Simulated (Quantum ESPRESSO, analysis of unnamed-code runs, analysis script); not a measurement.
# Where H_i puts its levels in ScF3 (R32) (Quantum ESPRESSO)

At which Fermi levels does H_i in ScF3 (R32) change its charge? Model: a cell of 48 host atoms with 1 H put in.

Calculated with Quantum ESPRESSO 7.5; Quantum ESPRESSO plane-wave DFT, PBEsol, GBRV 1.5 PBEsol potentials.

## 1. Starting point

The cell holds 49 atoms: 12 Sc, 36 F and 1 H. Its edges and angles: a = 8.978 Å, b = 8.978 Å, c = 11.352 Å, α = 71.6°, β = 71.6°, γ = 66.4°. It derives from ScF3 (space group R32). Nearest the centre at fractional (0.505, 0.577, 0.300): H49 at 0.00 Å, F11 at 0.97 Å, Sc5 at 1.04 Å, F14 at 2.18 Å, F23 at 2.22 Å, F20 at 2.30 Å, F15 at 2.34 Å, Sc6 at 2.98 Å.

Coordinates:

```xyz
49
Lattice="-2.8381 4.9158 6.9558 5.6762 0.0000 6.9558 5.6762 9.8315 0.0000" Properties=species:S:1:pos:R:3 pbc="T T T"
Sc    0.0000    0.0000    0.0000
Sc    2.8381    1.6386    2.3186
Sc    5.6762    3.2772    4.6372
Sc    0.0000    3.2772    4.6372
Sc    2.8381    4.9158    6.9558
Sc    5.6762    6.5544    9.2743
F     1.4184    0.8205    1.1593
F     4.2565    2.4591    3.4779
F     7.0946    4.0977    5.7965
F     1.4184    4.0977    5.7965
F     4.2565    5.7363    8.1150
F     4.2565    2.4591   10.4336
F     0.0014    4.9158    3.4779
F     2.8395    6.5544    5.7965
F     2.8395    3.2772    8.1150
F     0.0014    8.1930    8.1150
F     0.0014    4.9158   10.4336
F     2.8395    6.5544   12.7522
F     1.4184    2.4567    3.4779
F     4.2565    4.0953    5.7965
F     7.0946    5.7339    8.1150
F    -1.4198    4.0953    5.7965
F     1.4184    5.7339    8.1150
F     4.2565    7.3725   10.4336
Sc    2.8381    4.9158    0.0000
Sc    5.6762    6.5544    2.3186
Sc    8.5144    8.1930    4.6372
Sc    2.8381    8.1930    4.6372
Sc    5.6762    9.8315    6.9558
Sc    8.5144   11.4701    9.2743
F     4.2565    5.7363    1.1593
F     7.0946    7.3749    3.4779
F     9.9327    9.0134    5.7965
F     4.2565    9.0134    5.7965
F     7.0946   10.6520    8.1150
F     7.0946    7.3749   10.4336
F     2.8395    9.8315    3.4779
F     5.6776   11.4701    5.7965
F     5.6776    8.1930    8.1150
F     2.8395   13.1087    8.1150
F     2.8395    9.8315   10.4336
F     5.6776   11.4701   12.7522
F     4.2565    7.3725    3.4779
F     7.0946    9.0111    5.7965
F     9.9327   10.6497    8.1150
F     1.4184    9.0111    5.7965
F     4.2565   10.6497    8.1150
F     7.0946   12.2882   10.4336
H     3.5420    5.4331    7.5252
```

Screening for the image-charge correction: ε∞ = 2.25, ε0 = (8.10, 8.10, 8.12) along x, y and z, from a response run on this crystal (DFPT, PBEsol, ph.x of Quantum ESPRESSO) at that run's own cell.

The cell's shortest repeat is 9.0 Å.

## 2. Quantum ESPRESSO: the charge states

Each charge needs its own total energy at its own relaxed structure. These runs start from structures relaxed at a lower cutoff in the same cell. A uniform background keeps charged cells neutral.

Method: Quantum ESPRESSO plane-wave DFT, PBEsol, GBRV 1.5 PBEsol potentials. One state in full; the table below says how the others differ.

Contents of pw.in:

```
&CONTROL
  calculation = 'relax'
  prefix = 'pwscf'
  outdir = './tmp'
  pseudo_dir = './pseudo'
  tprnfor = .true.
  disk_io = 'low'
  nstep = 70
  forc_conv_thr = 0.00097
  etot_conv_thr = 0.0001
/
&SYSTEM
  ibrav = 0
  nat = 49
  ntyp = 3
  ecutwfc = 40
  ecutrho = 324
  nbnd = 197
  occupations = 'smearing'
  smearing = 'fd'
  degauss = 0.00073499
  tot_charge = -1
  nosym = .true.
/
&ELECTRONS
  conv_thr = 5d-08
  electron_maxstep = 100
  mixing_beta = 0.5
/
&IONS
  ion_dynamics = 'bfgs'
/
ATOMIC_SPECIES
Sc    44.9559 sc_pbesol_v1.uspp.F.UPF
F     18.9984 f_pbesol_v1.4.uspp.F.UPF
H      1.0080 h_pbesol_v1.4.uspp.F.UPF
CELL_PARAMETERS angstrom
  -2.8381235718    4.9157743059    6.9557547279
   5.6762471436    0.0000001000    6.9557547274
   5.6762471436    9.8315484118    0.0000000010
ATOMIC_POSITIONS crystal
Sc     0.0008940550   -0.0010548668   -0.0003742819
Sc    -0.0025831696    0.3333815438    0.1667345781
[... 2 atom lines left out ...]
Sc     0.4983495737    0.5237773263    0.2630346943
Sc     0.5008872189    0.8051355446    0.4032516307
[... 3 atom lines left out ...]
F      0.5024014577    0.3381390286    0.1693361040
F      0.3941758663    0.7628892572    0.2882960406
[... 2 atom lines left out ...]
F      0.4941981385    0.3295597474    0.4169155535
F      0.5081201600    0.6575495389    0.0781376146
[... 4 atom lines left out ...]
F      0.2473633728    0.5650441561    0.2955458803
F      0.2485903204    0.9185723788    0.4701395103
[... 1 atom line left out ...]
F      0.7510204386    0.4161517130    0.2001632762
F      0.7523375680    0.7538573662    0.3727375437
[... 14 atom lines left out ...]
F      0.4927545489    0.6623979961    0.5838464650
[... 9 atom lines left out ...]
H      0.5982157381    0.5725017481    0.3748151298
K_POINTS crystal
1
0.25 0.25 0.25 1.0
```

Contents of pp_potential.in:

```
&INPUTPP
  prefix = 'pwscf'
  outdir = './tmp'
  filplot = 'potential.dat'
  plot_num = 11
/
&PLOT
  nfile = 1
  filepp(1) = 'potential.dat'
  iflag = 3
  output_format = 6
  fileout = 'potential.cube'
/
```

Run with:

```sh
> OMP_NUM_THREADS=1 mpirun -n 4 pw.x -in pw.in > pw.out
> OMP_NUM_THREADS=1 mpirun -n 4 pp.x -in pp_potential.in > pp_potential.out
```

Log:

```text
[shortened: banners, details of potentials and solvers, and blank lines are left out]
     one sub-group per band group will be used
     scalapack distributed-memory algorithm (size of sub-group:  2*  2 procs)
     bravais-lattice index     =            0
     lattice parameter (alat)  =      16.9657  a.u.
     unit-cell volume          =    5239.0685 (a.u.)^3
     number of atoms/cell      =           49
     number of atomic types    =            3
     number of electrons       =       386.00
     number of Kohn-Sham states=          197
     kinetic-energy cutoff     =      40.0000  Ry
     charge density cutoff     =     324.0000  Ry
     scf convergence threshold =      5.0E-08
     mixing beta               =       0.5000
     number of iterations used =            8  plain     mixing
     energy convergence thresh.=      1.0E-04
     force convergence thresh. =      9.7E-04
     Exchange-correlation= SLA  PW   PSX  PSC
                           (   1   4  10   8   0   0   0)
     nstep                     =           70
     crystal axes: (cart. coord. in units of alat)
               a(1) = (  -0.316124   0.547543   0.774766 )
               a(2) = (   0.632248   0.000000   0.774766 )
               a(3) = (   0.632248   1.095086   0.000000 )
     PseudoPot. # 1 for Sc read from file:
     sc_pbesol_v1.uspp.F.UPF
     Pseudo is Ultrasoft + core correction, Zval = 11.0
[...]
PseudoPot. # 2 for F  read from file:
     f_pbesol_v1.4.uspp.F.UPF
     Pseudo is Ultrasoft, Zval =  7.0
     PseudoPot. # 3 for H  read from file:
     h_pbesol_v1.4.uspp.F.UPF
     Pseudo is Ultrasoft, Zval =  1.0
[...]
ATOMIC_POSITIONS (crystal)
Sc               0.0008816029       -0.0010337629       -0.0003783456
[...]
Self-consistent Calculation
[...]
k = 0.0989 0.1712 0.2420 ( 22353 PWs)   bands (ev):
[...]
the Fermi energy is     3.0443 ev
!    total energy              =   -2886.41086288 Ry
[...]
convergence has been achieved in   6 iterations
     Forces acting on atoms (cartesian axes, Ry/au):
[...]
Total force =     0.004681     Total SCF correction =     0.000128
[...]
number of scf cycles    =   6
     number of bfgs steps    =   5
     energy             old  =   -2886.4108331538 Ry
     energy             new  =   -2886.4108628813 Ry
     CASE: energy            _new < energy            _old
     new trust radius        =       0.0053591926 bohr
[...]
ATOMIC_POSITIONS (crystal)
[...]
Self-consistent Calculation
[...]
k = 0.0989 0.1712 0.2420 ( 22353 PWs)   bands (ev):
   -46.2195 -46.2124 -46.2030 -46.1288 -46.1154 -46.0596 -46.0586 -46.0551
[...]
the Fermi energy is     3.0435 ev
!    total energy              =   -2886.41092493 Ry
[...]
convergence has been achieved in   7 iterations
     Forces acting on atoms (cartesian axes, Ry/au):
     atom    1 type  1   force =    -0.00030448    0.00005907   -0.00027939
[...]
Total force =     0.003442     Total SCF correction =     0.000042
[...]
bfgs converged in   8 scf cycles and   7 bfgs steps
[...]
End of BFGS Geometry Optimization
     Final energy             =   -2886.4109249309 Ry
[...]
ATOMIC_POSITIONS (crystal)
Sc               0.0004977881       -0.0008851595       -0.0000826562
[...]
JOB DONE.
```

Elapsed: 6.9 min, on 4 MPI ranks of Arm Neoverse V2, shared host; peak memory 2.2 GiB; 28 min of CPU time.

The runs, on 4 MPI ranks of Arm Neoverse V2, shared host:

| charge | moment held (μB) | k-points | occupations | outcome | force calls | largest force component (eV/Å) | time |
| --- | --- | --- | --- | --- | --- | --- | --- |
| −1 | no spin | one point at (¼, ¼, ¼) | 0.01 eV wide | converged | 8 | 0.019 | 6.9 min |
| +1 | no spin | one point at (¼, ¼, ¼) | fixed | converged | 41 | 0.024 | 35 min |
| 0 | 1 | one point at (¼, ¼, ¼) | fixed | converged | 16 | 0.024 | 30 min |

## 3. Corrections and levels

A charged cell interacts with its periodic copies and the background. The energy of a point charge, screened by the host's static dielectric constant, removes the leading part. The potential at far atoms (Gaussian weight of 0.7 Å), less the host's and less the model's, gives a shift, which enters times the charge.

The host is the defect-free supercell at the same k-points; band edges come from the unit cell, dense mesh. Chemical potentials: F (F2 molecule), H (H2 molecule) and Sc (hcp), in the same program.

Quantum ESPRESSO, by state, in eV:

| charge | moment (μB) | energy over the host, electrons at the valence top | point-charge term | shift at far sites | its spread | correction |
| --- | --- | --- | --- | --- | --- | --- |
| −1 | 0 | -9.097 | 0.273 | 0.071 | 0.242 | 0.202 |
| +1 | 0 | -18.795 | 0.273 | 0.034 | 0.135 | 0.307 |
| 0 | 1 | -13.278 | 0.000 | 0.030 | 0.005 | 0.000 |

Potentials at atomic sites for charge −1, some of the atoms:

| atom | distance from the model charge, at the starting site (Å) | potential less the host's (eV) | point-charge model (eV) |
| --- | --- | --- | --- |
| Sc5 | 0.758 | 0.615 | 1.802 |
| F23 | 2.269 | 0.262 | 0.263 |
| Sc6 | 2.646 | 0.612 | 0.166 |
| F24 | 3.600 | 0.322 | 0.031 |
| F8 | 4.035 | -0.114 | 0.009 |
| Sc28 | 4.098 | 0.186 | -0.050 |
| F12 | 4.204 | 0.559 | -0.061 |
| F16 | 4.534 | -0.140 | -0.028 |
| F17 | 4.643 | -0.176 | -0.084 |
| F45 | 4.722 | -0.105 | -0.098 |
| Sc4 | 4.929 | 0.186 | -0.055 |
| F35 | 5.137 | 0.405 | -0.112 |
| F42 | 5.390 | -0.175 | -0.121 |
| F38 | 5.467 | 0.177 | -0.115 |
| Sc26 | 5.739 | -0.174 | -0.123 |
| Sc1 | 5.861 | -0.182 | -0.114 |

Levels between the charges obtained, the lowest state of each, in eV from the valence top:

| level | corrected | uncorrected |
| --- | --- | --- |
| (+1/0) | 5.210 | 5.517 |
| (0/−1) | 4.382 | 4.181 |

Limit set by the element alone; other compounds of these elements are not counted. Chemical potentials from the elements' reference states: F 0.00 eV, Sc -15.95 eV, H 0.00 eV. Formation energies (F-rich), with the Fermi level at the valence top and at the conduction bottom (gap 6.28 eV):

| charge | at valence top (eV) | at conduction bottom (eV) | correction included (eV) |
| --- | --- | --- | --- |
| +1 | -2.90 | 3.38 | 0.31 |
| 0 | 2.31 | 2.31 | 0.00 |
| −1 | 6.70 | 0.42 | 0.20 |

Fermi level (eV), lowest formation energy (eV) and a bar from the least value:
```
     0.00      -2.90 
     0.57      -2.33 ####
     1.14      -1.76 #######
     1.71      -1.19 ###########
     2.28      -0.62 ###############
     2.85      -0.05 ###################
     3.43       0.53 #######################
     4.00       1.10 ##########################
     4.57       1.67 ##############################
     5.14       1.56 #############################
     5.71       0.99 ##########################
     6.28       0.42 ######################
```

Limit set by the element alone; other compounds of these elements are not counted. Chemical potentials from the elements' reference states: Sc 0.00 eV, F -5.32 eV, H 0.00 eV. Formation energy by charge state (Sc-rich; gap 6.28 eV):

| charge | at valence top (eV) | at conduction bottom (eV) | correction included (eV) |
| --- | --- | --- | --- |
| +1 | -2.90 | 3.38 | 0.31 |
| 0 | 2.31 | 2.31 | 0.00 |
| −1 | 6.70 | 0.42 | 0.20 |

| Fermi level (eV) | lowest formation energy (eV) |
| --- | --- |
| 0.00 | -2.90 |
| 0.57 | -2.33 |
| 1.14 | -1.76 |
| 1.71 | -1.19 |
| 2.28 | -0.62 |
| 2.85 | -0.05 |
| 3.43 | 0.53 |
| 4.00 | 1.10 |
| 4.57 | 1.67 |
| 5.14 | 1.56 |
| 5.71 | 0.99 |
| 6.28 | 0.42 |

## 4. Results

| Quantity | Value |
| --- | --- |
| gap of the host | 6.28 eV |
| level (plus 1/minus 1) | 4.80 eV above the valence top |
| formation energy at charge plus 1, Fermi level at the valence top, the exchanged atoms from their elements | -2.90 eV |
| formation energy at charge 0, Fermi level at the valence top, the exchanged atoms from their elements | 2.31 eV |
| formation energy at charge minus 1, Fermi level at the valence top, the exchanged atoms from their elements | 6.70 eV |

What this shows: With Quantum ESPRESSO, H_i has (+1/−1) at 4.80 eV above the valence top, in a gap of 6.28 eV (charges −1 to +1 were run). The largest correction, 0.307 eV at charge +1, is 0.273 eV from the point charge and 0.034 eV from the shift. The step into charge 0 lies higher than the step out of it, so by these energies that charge is never the lowest (negative-U order). The largest move off an ideal site is 1.4 Å at charge −1 and 2.8 Å at 0; each charge was relaxed from one start, so a lower structure may have been missed. The added atom ends up to 2.8 Å from its starting site, where the model charge stands; other sites weren't tried, so a charge may sit in a place that isn't its lowest. The potential shift scatters over the far sites; times the charge that is up to 0.24 eV, a measure of how far the corrections hold. Under F-rich conditions the lowest formation energy of the charges run is negative for Fermi levels from 0.00 to 2.90 eV. Under Sc-rich conditions the lowest formation energy of the charges run is negative for Fermi levels from 0.00 to 2.90 eV. The foreign element is taken from its own standard phase; compounds that it forms with the host's elements would lower its chemical potential, for oxides and fluorides by several eV, and raise these energies as much, so the negative values may come from the reference alone. The elemental reference is the H2 molecule, taken at 0 K, with no correction of the binding and no zero-point energy. What this leaves open: one k-point off the zone centre stands for the whole zone; periodic copies of the defect are only 9.0 Å apart; PBEsol makes the gap too small and tends to spread out bound carriers.

[Logs are printed without paths, hosts, clocks, repeated set-up lines and the standing remarks that a program may print on its own settings, such as how far it seeks lower states.]

[Hosts, paths, dates, database ids (printed as entryN), source tags and the programs' standing remarks are cut or masked in the printed files.]

[Where a table of states has a column of steps, it counts the stored structures, which are thinned; the runs took as many ionic steps or more.]

[For some hosts the program warned that the k-mesh of the response run may be too coarse for force constants and the static dielectric constant; such warnings are not shown here.]
